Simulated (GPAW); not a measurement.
# Calculated records

LiH: optical spectrum from first principles. The structure is cubic, space group Fm-3m (No. 225). Conventional cell: a = 4.074 Å, b = 4.074 Å, c = 4.074 Å, α = 90.00°, β = 90.00°, γ = 90.00°. Nearest to Li lie 6 H at 2.04 Å. Nearest to H lie 6 Li at 2.04 Å. Farther neighbours are not listed. The calculation used DFT, LDA, plane-wave PAW (GPAW data sets), scalar-relativistic, RPA, optical limit (and 2 further levels or steps) in GPAW 26.7.0, with response mesh 16×16×16, line width 0.15 eV, local field cutoff 80 eV, cutoff 450 eV, RPA kernel in one of its runs. The electronic dielectric constant ε∞, mean over x, y and z (by symmetry where fewer were run) (RPA) is 4.31, the main peak of Im epsilon, first axis is 7.08 eV and the centre of weight of the strongest loss peak in the window, first axis is 15.0 eV. It took 3 runs, 16 s in all on 1 thread of Arm Neoverse V2, shared host (the runs of this entry). At this level (LDA, RPA) LiH has ε∞ = 4.31 and n = 2.10 at 1550 nm, and Im ε peaks at 7.1 eV. On the mesh the gap is 2.63 eV and the least direct gap 2.63 eV. The database entry behind the starting cell differs from later determinations by our own check (the deuteride, about 0.2 % short). Excitons and phonon-assisted transitions are missing; LDA gaps are as a rule too small, which pulls the onset down and ε∞ up. Distinct maxima of Im ε, read by a parabola through the highest points, lie at 3.53 eV (4.8), 6.02 eV (5.0), 6.51 eV (4.9) and 7.08 eV (5.5).

```xyz
2
Lattice="0.0000 2.0368 2.0368 2.0368 0.0000 2.0368 2.0368 2.0368 0.0000" Properties=species:S:1:pos:R:3 pbc="T T T"
Li    0.0000    0.0000    0.0000
H     2.0368    2.0368    2.0368
```

[Machine, clock and banner lines and Python warnings are left out of the logs.]

[Logs are printed without paths, hosts, clocks, repeated set-up lines and the standing remarks that a program may print on its own settings, such as how far it seeks lower states.]

[Hosts, paths, dates, database ids (printed as entryN), source tags and the programs' standing remarks are cut or masked in the printed files.]
